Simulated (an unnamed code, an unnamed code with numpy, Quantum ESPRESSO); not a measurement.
# NaHO: band edges in two programs, part 5 of 5

Aim: do two plane-wave programs agree on the gap, masses and deformation potentials of NaHO?

Quantum ESPRESSO 7.5 and the unnamed code; DFT PBEsol, scalar-relativistic, plane waves, GBRV ultrasoft pseudopotentials (the session's first sound run).

So far, gap on the ground-state mesh (eV): step 2 (ground state, Quantum ESPRESSO) 3.36; step 9 (bands over the whole zone, the unnamed code, PBEsol) 3.38; step 10 (effective masses, the unnamed code, PBEsol) 3.38. Also electron density-of-states mass at 300 K (m_e): step 5 (transport from the interpolated bands, Quantum ESPRESSO) 0.435; step 11 (unnamed code with numpy, PBEsol, PAW set soft 1) 0.436.

## (12) Deformation potentials, the unnamed code (continued)

Central differences at +-0.005; hydro per unit volume strain; mean over a degenerate set; potential at the nuclei: smooth potential under a Gaussian of 0.2 Å, mean over atoms; neither reference gives absolute potentials. Deformation, by row:

```
strain        band  point  kx (Å⁻¹)  ky (Å⁻¹)  kz (Å⁻¹)  dE/d(strain), from the electrostatic potential at the nuclei (eV)  the same from the deepest semicore band (eV)  lowest branch less the mean (eV)  highest branch less the mean (eV)
 hydro  conduction      Γ         0         0         0                                                             -3.583                                        -1.935                                 -                                  -
 hydro     valence      Γ         0         0         0                                                             -0.041                                         1.606                                 0                                  0
    xx  conduction      Γ         0         0         0                                                             -4.022                                        -1.777                                 -                                  -
    xx     valence      Γ         0         0         0                                                             -0.067                                         2.177                            -0.731                              0.731
    zz  conduction      Γ         0         0         0                                                             -2.511                                        -1.944                                 -                                  -
    zz     valence      Γ         0         0         0                                                              0.254                                         0.821                                 0                                  0
```

One per cent more volume, by uniform scaling, moves the gap of 3.38 eV by -35 meV.

## (13) Zone-centre phonons and dielectric response, the unnamed code

The force constants come from the linear response of the density to a displacement.

This step: DFT PBEsol, scalar-relativistic, plane waves, PAW; PAW set soft_1 (unnamed code).

input.yaml reads:

```yaml
crystal:
  lattice:
    - [1.8785857212, 1.0846019719, 2.464247079]
    - [-1.8785857212, 1.0846019719, 2.464247079]
    - [0.0, -2.1692039437, 2.464247079]
  atoms:
    - { symbol: Na, position: [0.0188015662, 0.0188015662, 0.0188015662] }
    - { symbol: H, position: [0.6130740889, 0.6130740889, 0.6130740889] }
    - { symbol: O, position: [0.4813293449, 0.4813293449, 0.4813293449] }
kpoints:
  mp_grid: { grid: [9, 9, 9] }
hamiltonian:
  xc: pbesol
  pseudopotentials: { kind: paw, paw: { folder: soft_1 }, xc_functional: pbe }
scf:
  occupations: { method: fixed }
output:
  eigenvalues: true
phonons:
  method: dfpt
  dielectric: true
  rigid_motions: translations
```

Started as:

```console
> dft run input.yaml --threads 4 --pin off --max-ram 9216MiB --backend cpu --events-out ev --progress --plain --runs-dir out
```

Numbers of over 12 decimals in the logs are rounded to 6 here.

The log of the run:

```text
[...]
Crystal: 3 atoms, lattice volume = 30.126 Å³
Basis set: ecut = 420 eV, 603 PW (Γ), exchange–correlation on 48×48×48 points (8 copies of the dense FFT grid, shifted against one another)
Bands: 12, of which v1, the nominal top of the filled ones, is band 8 counted from 1 (7 counted from 0)
Symmetry: 6 space group operations
k-points: 205 of 729 (irreducible under 2 space group operations, time reversal used)
[...]
optical modes at Γ + LO–TO along q̂ = [1.0000, 0.0000, 0.0000]:
      ω (cm⁻¹)  modes    IR ((D/Å)²/amu)
[...]
optical modes at Γ + LO–TO along q̂ = [0.0000, 1.0000, 0.0000]:
      ω (cm⁻¹)  modes    IR ((D/Å)²/amu)
[...]
optical modes at Γ + LO–TO along q̂ = [0.0000, 0.0000, 1.0000]:
      ω (cm⁻¹)  modes    IR ((D/Å)²/amu)
        213.67      2             8.5618
        300.48      1             2.3867
        710.17      2             5.0023
       3646.51      1             0.7804
[key lines of the parts left out:]
SCF converged after 9 iterations
Free energy (F): -2053.706550 eV
Fermi energy:    1.993191 eV
```

Run time: 6.5 s. Hardware: 4 threads of AMD EPYC 9R45 (Zen 5), shared host; peak memory 0.61 GiB.

This step gave:

```yaml
free_energy: -2053.7065 eV
energy_per_atom: -684.5688 eV
vbm_k: 0, 0, 0
cbm_k: 0, 0, 0
point_group: 3m
```

ε∞:

```
2.55 0.00 0.00
0.00 2.55 0.00
0.00 0.00 2.37
```

ε₀ (ions relaxed, fixed cell):

```
 9.54  0.00  0.00
 0.00  9.54  0.00
 0.00  0.00 11.31
```

Born charge (rows field, columns displacement) (e), principal values of the symmetric part by kind of site:

```
atom  atoms with these values    low  middle   high   mean
 Na1                        1   1.01    1.02   1.02   1.01
  H2                        1   0.12    0.36   0.36   0.28
  O3                        1  -1.38   -1.38  -1.13  -1.29
```

In full for Na1:

```
1.02 0.00 0.00
0.00 1.02 0.00
0.00 0.00 1.01
```

The ions raise the dielectric constant from 2.49 to 10.1, as means over the axes. At Γ itself the modes leave out the LO-TO term; with it the longitudinal polar modes lie above their transverse partners.

## (14) Outcome

* gap: 3.36 (Quantum ESPRESSO), 3.38 (unnamed code) eV
* electron conductivity mass: 0.428 (Quantum ESPRESSO), 0.43 (unnamed code) mₑ
* Seebeck, n-type 1e19 cm⁻³, 300 K: -196 (Quantum ESPRESSO), -198 (unnamed code) µV/K
* Seebeck, p-type 1e19 cm⁻³, 300 K: 565 (Quantum ESPRESSO), 569 (unnamed code) µV/K
* volume deformation potential of the gap: -3.47 (Quantum ESPRESSO), -3.54 (unnamed code) eV
* pressure coefficient of the gap: 103 (Quantum ESPRESSO), 110 (unnamed code) meV/GPa
* bulk modulus: 32.2 (Quantum ESPRESSO), 30.7 (unnamed code) GPa
* ε∞: 2.51 (Quantum ESPRESSO), 2.49 (unnamed code)
* static dielectric constant: 9.77 (Quantum ESPRESSO), 10.1 (unnamed code)

What this shows: The gaps differ by 24 meV. Among the quantities of the table that exceed 0.2 in their units, and the masses, the largest relative difference is in the pressure coefficient of the gap (6 %), and the median over these 9 is 1.0 %. The programs use different potentials, which explains part of the differences. Potentials of a single edge depend on each program's reference level, so only differences of edges are ranked here. The runs shown took CPU time: 29 s in the unnamed code, on shared hosts. The structure was relaxed in Quantum ESPRESSO beforehand. The strained runs behind the potentials are not shown. Semilocal functionals usually give gaps that are too small, and light masses that are too light along with them. An elastic constant combination is negative: this structure is mechanically unstable. The PAW files were made for PBE, whichever functional acts on the valence electrons. Heavy hole masses rest on level differences of a few meV, which the changing plane-wave count disturbs at this cutoff; they can be off by a quarter. Below cubic symmetry pressure strains the axes unequally, so the pressure coefficient is built from the potentials along the axes and differs from −a/B.

[Launcher and loader lines and one remark on files are left out of these logs.]

[Logs are printed without paths, hosts, clocks, repeated set-up lines and the standing remarks that a program may print on its own settings, such as how far it seeks lower states.]

[Hosts, paths, dates, database ids (printed as entryN), source tags and the programs' standing remarks are cut or masked in the printed files.]
